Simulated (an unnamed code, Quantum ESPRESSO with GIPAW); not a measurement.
**19F and 7Li NMR of LiF, calculated**

Wanted: NMR shieldings for each site of LiF.

Program: Quantum ESPRESSO with GIPAW 8.0dev (patched build). Level of theory: DFT, PBE, plane-wave PAW (pslibrary 1.0.0 recipes), scalar-relativistic, GIPAW; a patched development version of the program. Results are calculated unless marked as measured.

## 1. The starting structure

It takes space group P6_3mc (No. 186, hexagonal). The conventional cell has a = 3.119 Å, b = 3.119 Å, c = 4.887 Å, α = 90.00°, β = 90.00°, γ = 120.00°. F has 4 Li at 1.88 to 1.89 Å nearest. Li has 4 F at 1.88 to 1.89 Å nearest. Farther neighbours and most contacts between anions are not listed.

As a file:

```cif
data_structure
_symmetry_space_group_name_H-M 'P 1'
_symmetry_Int_Tables_number 1
_cell_length_a 3.1188
_cell_length_b 3.1188
_cell_length_c 4.8871
_cell_angle_alpha 90.000
_cell_angle_beta 90.000
_cell_angle_gamma 120.000
_cell_volume 41.17
loop_
_atom_site_label
_atom_site_type_symbol
_atom_site_fract_x
_atom_site_fract_y
_atom_site_fract_z
_atom_site_occupancy
F1 F 0.66667 0.33333 0.49385 1
F2 F 0.33333 0.66667 0.99385 1
Li3 Li 0.66667 0.33333 0.88114 1
Li4 Li 0.33333 0.66667 0.38114 1
```

The cell is a computed entry of the Materials Project; it need not be the form that is stable at ambient conditions.

This structure had its atoms and cell relaxed beforehand (DFT, PBE, plane-wave PAW (pslibrary 1.0.0 recipes), Quantum ESPRESSO with GIPAW), starting from the database entry, since shieldings follow bond lengths closely.

## 2. Ground state

The shielding is a linear response of the occupied states, which this run provides. It is converged far beyond what an energy needs, since the response uses the wavefunctions themselves. No empty states are asked for: the response is solved without them. The mesh has a spacing of 0.34 Å⁻¹ at most. The PAW files were made with ld1.x from the pslibrary 1.0.0 recipes, with GIPAW reconstruction switched on.

Input file scf.in:

```
&control
  calculation = 'scf'
  prefix = 'x'
  outdir = './tmp/'
  pseudo_dir = './'
/
&system
  ibrav = 0
  nat = 4
  ntyp = 2
  ecutwfc = 55
  ecutrho = 330
  nbnd = 10
/
&electrons
  conv_thr = 1.0d-10
  mixing_beta = 0.7
  electron_maxstep = 100
/
ATOMIC_SPECIES
  F 18.998 F.pbe-n-kjpaw_psl.1.0.0-gipaw.UPF
  Li 6.940 Li.pbe-sl-kjpaw_psl.1.0.0-gipaw.UPF
CELL_PARAMETERS angstrom
  3.11880621 -0.00000000 0.00000000
  -1.55940310 2.70096540 0.00000000
  0.00000000 0.00000000 4.88708328
ATOMIC_POSITIONS crystal
  F 0.66666667 0.33333333 0.49385424
  F 0.33333333 0.66666667 0.99385424
  Li 0.66666667 0.33333333 0.88114376
  Li 0.33333333 0.66666667 0.38114376
K_POINTS automatic
  7 7 4 0 0 0
```

The run is started by

```bash
> mpirun -np 2 pw.x -nk 2 -in scf.in > scf.out
```

What it wrote:

```text
using ibrav=0 with symmetry is DISCOURAGED, use correct ibrav instead

     bravais-lattice index     =            0
     lattice parameter (alat)  =       5.8937  a.u.
     unit-cell volume          =     277.8138 (a.u.)^3
     number of atoms/cell      =            4
     number of atomic types    =            2
     number of electrons       =        20.00
     number of Kohn-Sham states=           10
     kinetic-energy cutoff     =      55.0000  Ry
     charge density cutoff     =     330.0000  Ry
     scf convergence threshold =      1.0E-10
     mixing beta               =       0.7000
     number of iterations used =            8  plain     mixing
     Exchange-correlation= SLA-PW-PBX-PBC
                           (   1   4   3   4   0   0   0)
[...]
F                 7.00    18.99800     F ( 1.00)
     Li                3.00     6.94000     Li( 1.00)

     12 Sym. Ops. (no inversion) found ( 6 have fractional translation)
[...]
number of k points=    24
[...]
Dense  grid:    28061 G-vectors     FFT dimensions: (  36,  36,  54)

     Smooth grid:    15259 G-vectors     FFT dimensions: (  27,  27,  48)

     Check: negative core charge=   -0.000003

     Initial potential from superposition of free atoms

     starting charge      19.9908, renormalised to      20.0000
     Starting wfcs are   18 randomized atomic wfcs

     Self-consistent Calculation

     iteration #  1     ecut=    55.00 Ry     beta= 0.70
     Davidson diagonalization with overlap
     ethr =  1.00E-02,  avg # of iterations =  1.0

     total energy              =    -149.18292823 Ry
     estimated scf accuracy    <       0.39827977 Ry

     iteration #  2     ecut=    55.00 Ry     beta= 0.70
     Davidson diagonalization with overlap
     ethr =  1.99E-03,  avg # of iterations =  3.4

     total energy              =    -149.29948602 Ry
     estimated scf accuracy    <       0.35965117 Ry

     iteration #  3     ecut=    55.00 Ry     beta= 0.70
     Davidson diagonalization with overlap
     ethr =  1.80E-03,  avg # of iterations =  2.0

     total energy              =    -149.37036270 Ry
     estimated scf accuracy    <       0.00218806 Ry

[...]
total energy              =    -149.37275887 Ry
[...]
iteration # 11     ecut=    55.00 Ry     beta= 0.70
     Davidson diagonalization with overlap
     ethr =  7.16E-12,  avg # of iterations =  2.0

     total energy              =    -149.37275887 Ry
     estimated scf accuracy    <          1.2E-10 Ry

     iteration # 12     ecut=    55.00 Ry     beta= 0.70
     Davidson diagonalization with overlap
     ethr =  6.11E-13,  avg # of iterations =  4.8

     End of self-consistent calculation
     [one-electron energies left out]

!    total energy              =    -149.37275887 Ry
     total all-electron energy =      -430.198218 Ry
     estimated scf accuracy    <          2.5E-12 Ry

     The total energy is the sum of the following terms:
     one-electron contribution =     -69.90490298 Ry
     hartree contribution      =      42.23163295 Ry
     xc contribution           =     -26.74054252 Ry
     ewald contribution        =     -72.78566139 Ry
     one-center paw contrib.   =     -22.17328494 Ry

     convergence has been achieved in  12 iterations
[...]
JOB DONE.
```

It took 7.8 s on 2 MPI ranks of Arm Neoverse V2, shared host; peak memory 0.14 GiB.

It converged in 12 cycles to an estimated accuracy of 2e-12 Ry, on 24 irreducible k-points.

## 3. GIPAW: job nmr

The job finds the current that a weak uniform field induces (applied as a long wave, q_gipaw) and the field that this current makes at each nucleus. On atoms with p or d valence electrons much of the paramagnetic part arises close to the nucleus, where the PAW partial waves rebuild the true states. pawproj makes the reconstruction use the PAW data sets' own projectors.

Input file nmr.in:

```
&inputgipaw
  job = 'nmr'
  prefix = 'x'
  tmp_dir = './tmp/'
  restart_mode = 'from_scratch'
  verbosity = 'low'
  q_gipaw = 0.01
  spline_ps = .true.
  conv_threshold = 1.0d-14
  use_nmr_macroscopic_shape = .true.
  pawproj(1) = .true.
  pawproj(2) = .true.
/
```

The run is started by

```bash
> mpirun -np 2 gipaw.x -nk 2 -in nmr.in > nmr.out
```

What it wrote:

```text
[banner, memory and clock lines left out]
[a note of our patched build left out]

     Parallelizing q-star over 1 images

     IMPORTANT: XC functional enforced from input :
     Exchange-correlation= PBE
                           (   1   4   3   4   0   0   0)
     Any further DFT definition will be discarded
     Please, verify this is what you really want

     Check: negative core charge=   -0.000003
[...]
WARNING: some symmetry operations do not permute x, y and z, so the susceptibility and the shape term are
     wrong: all shieldings move alike (in wurtzite BN nosym gave 13 and 6 ppm more at 3 and 6 points an axis).
     Run pw.x with nosym, and raise the mesh until the susceptibility stays

     alpha_pv=     80.9988 eV

     spline_ps is .false., expect some extrapolation errors

     q-space interpolation up to    66.00 Rydberg

     GIPAW job: nmr
     NMR macroscopic correction: yes
             0.6667          0.0000          0.0000
             0.0000          0.6667          0.0000
             0.0000          0.0000          0.6667
[...]
Computing the magnetic susceptibility     isolve=0    ethr=  0.1000E-13
     Starting from scratch
     k-point #    1 of    12      pool #  1    cpu time:       0.8
[...]
cdiaghg: 2 of 38 basis vectors are nearly dependent and left out; further cases are not reported
[...]
End of magnetic susceptibility calculation

     f-sum rule (1st term):
           -15.0453          0.0000          0.0000
             0.0000        -15.0453          0.0000
             0.0000         -0.0000        -15.0398

     f-sum rule (2nd term):
            -0.6955          0.0000          0.0000
             0.0000         -0.6955          0.0000
             0.0000          0.0000         -0.7009

     f-sum rule (should be   -15.7346):
           -15.7408          0.0000          0.0000
             0.0000        -15.7408          0.0000
             0.0000         -0.0000        -15.7407

[... susceptibilities left out ...]
     Contributions to the NMR chemical shifts: -------------------------------

     Macroscopic shape contribution in ppm:                    5.31
             5.7884         -0.0000         -0.0000
            -0.0000          5.7884         -0.0000
            -0.0000         -0.0000          4.3459

     Core contribution in ppm:

     Atom  1  F   pos: (  0.500000  0.288675  0.773856)  core sigma:         306.42
     Atom  2  F   pos: ( -0.000000  0.577350  1.557342)  core sigma:         306.42
     Atom  3  Li  pos: (  0.500000  0.288675  1.380728)  core sigma:           0.00
     Atom  4  Li  pos: ( -0.000000  0.577350  0.597242)  core sigma:           0.00

     Bare contribution in ppm:

     Atom  1  F   pos: (  0.500000  0.288675  0.773856)  bare sigma:         106.04
[...]
Atom  2  F   pos: ( -0.000000  0.577350  1.557342)  bare sigma:         106.04
[...]
Atom  3  Li  pos: (  0.500000  0.288675  1.380728)  bare sigma:          13.83
[...]
Atom  4  Li  pos: ( -0.000000  0.577350  0.597242)  bare sigma:          13.83
[...]
Diamagnetic contribution in ppm:

     Atom  1  F   pos: (  0.500000  0.288675  0.773856)  dia sigma:          43.27
[...]
Atom  2  F   pos: ( -0.000000  0.577350  1.557342)  dia sigma:          43.27
[...]
Atom  3  Li  pos: (  0.500000  0.288675  1.380728)  dia sigma:          70.26
[...]
Atom  4  Li  pos: ( -0.000000  0.577350  0.597242)  dia sigma:          70.26
[...]
Paramagnetic contribution in ppm:

     Atom  1  F   pos: (  0.500000  0.288675  0.773856)  para sigma:         214.79
[...]
Atom  2  F   pos: ( -0.000000  0.577350  1.557342)  para sigma:         214.79
[...]
Atom  3  Li  pos: (  0.500000  0.288675  1.380728)  para sigma:          -1.71
[...]
Atom  4  Li  pos: ( -0.000000  0.577350  0.597242)  para sigma:          -1.71
[...]
Paramagnetic US occ-occ contribution in ppm:

     Atom  1  F   pos: (  0.500000  0.288675  0.773856)  para_oo sigma:          -0.48
[...]
Atom  2  F   pos: ( -0.000000  0.577350  1.557342)  para_oo sigma:          -0.48
[...]
Atom  3  Li  pos: (  0.500000  0.288675  1.380728)  para_oo sigma:          -0.01
[...]
Atom  4  Li  pos: ( -0.000000  0.577350  0.597242)  para_oo sigma:          -0.01
[...]
Paramagnetic US L_R Q_R contribution in ppm:

     Atom  1  F   pos: (  0.500000  0.288675  0.773856)  para_lq sigma:        -298.98
[...]
Atom  2  F   pos: ( -0.000000  0.577350  1.557342)  para_lq sigma:        -298.98
[...]
Atom  3  Li  pos: (  0.500000  0.288675  1.380728)  para_lq sigma:          -0.30
[...]
Atom  4  Li  pos: ( -0.000000  0.577350  0.597242)  para_lq sigma:          -0.30
[...]
Total NMR chemical shifts in ppm: ---------------------------------------
     (adopting the Simpson convention for anisotropy and asymmetry)-----------

     Atom  1  F   pos: (  0.500000  0.288675  0.773856)  Total sigma:         376.36
           376.7505          0.0000          0.0000
             0.0000        376.7505         -0.0000
             0.0000         -0.0000        375.5885

     F       1    anisotropy:     -1.16    eta:    0.0000
[...]
Atom  2  F   pos: ( -0.000000  0.577350  1.557342)  Total sigma:         376.36
[... its tensor is left out ...]
     Atom  3  Li  pos: (  0.500000  0.288675  1.380728)  Total sigma:          87.39
            88.1182          0.0000          0.0000
             0.0000         88.1182         -0.0000
             0.0000         -0.0000         85.9301

     Li      3    anisotropy:     -2.19    eta:    0.0000
[...]
Atom  4  Li  pos: ( -0.000000  0.577350  0.597242)  Total sigma:          87.39
[... its tensor is left out ...]
```

Elapsed: 90 s, on 2 MPI ranks; peak memory 0.13 GiB.

The f-sum rule is met to 0.0062 of 15.7 (0.04 %). Converged shieldings require that this miss be small, but a small miss does not prove them. gipaw.x warns that with these symmetry operations the susceptibility and the shape term are unreliable; the other terms are not touched.

From the symmetric part of each tensor, with principal values σ11 ≤ σ22 ≤ σ33: σ_iso is their mean, the span is σ33 − σ11 and the skew 3(σ_iso − σ22)/span. (gipaw.x prints an anisotropy in another convention.)

```tsv
site	atom no.	atoms in cell	σ_iso (ppm)	span (ppm)	skew
F	1	2	371.1	0.3	-
Li	3	2	82.08	0.75	-1.00
```

The printed totals hold a macroscopic shape term of 5.3 ppm, which is taken off the shieldings here and below (some reference lines add a sphere's term back, as they say). It is the term of a spherical sample, from the valence susceptibility, a rough estimate, since the susceptibility converges slowly and lacks part of the PAW terms, above all in hexagonal and trigonal cells. Differences within the crystal don't depend on it, but shieldings of different compounds can't be compared to better than a few ppm without it.

An axis of order three or more runs through F and Li, so two principal values coincide and the skew is ±1.

How the isotropic values are made up (ppm). The core part is that of the free atom's core; bare is the current of the smooth valence states; the last two are what the PAW spheres add to the diamagnetic and the paramagnetic current:

```tsv
site	core	bare	reconstruction, dia	reconstruction, para
F	306.4	106.0	43.3	-84.7
Li	0.0	13.8	70.3	-2.0
```

7Li also has a quadrupolar coupling here. It is not given: on PAW files the efg job of this gipaw.x leaves out the augmentation charge of neighbouring atoms and can miss by tens of per cent.

## 4. From shieldings to shifts

Spectra are read against a reference compound, and shifts rise as shieldings fall. A slope other than one corrects for the functional's tendency to overstate or understate differences of shielding. For ¹H and ⁷Li, with little paramagnetic shielding, slope and scatter come mostly from geometry, vibration and the shape term.

Reference lines, from the same functional and files: 19F: δ = (115.9 − σ) / 1.171, zero at CFCl3, fitted to 6 measured values, from BaF2, CdF2, KF, MgF2, NaF and ZnF2, with a scatter of 6.7 ppm r.m.s. (this compound left out) (CaF2 fall off this line, as semilocal functionals put their cations' empty d or f shells too low, and are left out), on σ without the shape term; 7Li: δ = (88.17 − σ), zero at aqueous Li+, fitted to 4 measured values, from Li2O, Li2S, LiBr and LiCl, with a scatter of 1.2 ppm r.m.s. (this compound left out), with σ taken with the shape term of a sphere (5.3 ppm here). Kinds of site that fitted badly were split off after the misses were seen, so the scatter is that of the points kept.

Covalently bonded atoms count as neighbours within 1.18 times the sum of their radii. Otherwise a cation's neighbours lie within 1.2 times its shortest bond (1.3 for large cations, each anion's radius taken off where they differ), and an anion's are the cations that count it.

```tsv
site	atom no.	atoms in cell	surroundings	bonds (Å)	δ_iso (ppm)
F	1	2	bound to Li4	1.88 to 1.89	-217.9
Li	3	2	LiF4	1.88 to 1.89	0.78
```

Simulated spectrum, 19F MAS at 62.5 kHz, 23.5 T (941.8 MHz), lines broadened by 2 ppm; rigid lattice, with dipolar and J couplings left out: a single narrow line at -217.9 ppm.

## 5. Other settings and structures

Each row names what was changed: the structure as given shows what the relaxation did; another cutoff tests the basis; another file of one element tests how much hangs on the way the file is built; another mesh tests the sampling of the zone.

Changes of σ_iso (ppm) against the run above (PBE, cutoffs 55 and 330 Ry, mesh 7×7×4, 3.2 min). Times are CPU times of pw.x and gipaw.x together, on 2 MPI ranks of Arm Neoverse V2, shared host; on a shared host they are rough. A run is marked as doubtful where the f-sum miss passes 0.015 electrons, or that much for each three atoms in larger cells (with Tl, Pb, Hg, Bi or Sn a third of that, or a mesh spacing over 0.26 Å⁻¹), or where the susceptibility is unphysically large.

```tsv
run	CPU time	f-sum miss	F	Li
structure as given	3.2 min	0.0062	-4.0	-0.59
cutoffs 35 and 330 Ry (marked)	95 s	0.083	+0.8	+0.12
file Li.pbe-s-kjpaw, cutoffs 115 and 690 Ry	8.8 min	3.0e-4	-0.7	-0.05
mesh 4×4×2 (coarse on purpose)	68 s	0.0085	-1.1	-0.02
```

The largest move is -4.0 ppm, on F, from structure as given.

## 6. Results

| Property | Result |
| --- | --- |
| 19F shift | -217.9 ppm |
| 7Li shift | 0.78 ppm |

In words: 19F has one site (bound to Li4), with isotropic shift -217.9 ppm. 7Li has one site (LiF4), with isotropic shift 0.78 ppm. A finer mesh and a higher cutoff were not carried through on these files. The cheaper run with mesh 4×4×2 takes about 35 % of the time and is off by 1.1 ppm on F. This build of gipaw.x prints that it is not audited and that its numbers are no references by themselves. It also reports spline_ps as false although the input sets it; why was not traced. The sphere term behind these shifts is unreliable in hexagonal and trigonal cells, by up to a few ppm. 1 further run of this session failed or came with warnings and is not shown (1 stopped by an error).

[Banner, clock, file and message-heading lines were taken out of the pw.x and gipaw.x logs.]

[Logs are printed without paths, hosts, clocks, repeated set-up lines and the standing remarks that a program may print on its own settings, such as how far it seeks lower states.]

[Hosts, paths, dates, database ids (printed as entryN), source tags and the programs' standing remarks are cut or masked in the printed files.]

[Where no reference line passes its bar on scatter, no shift is given, so a measured shift of this compound may stand uncompared.]
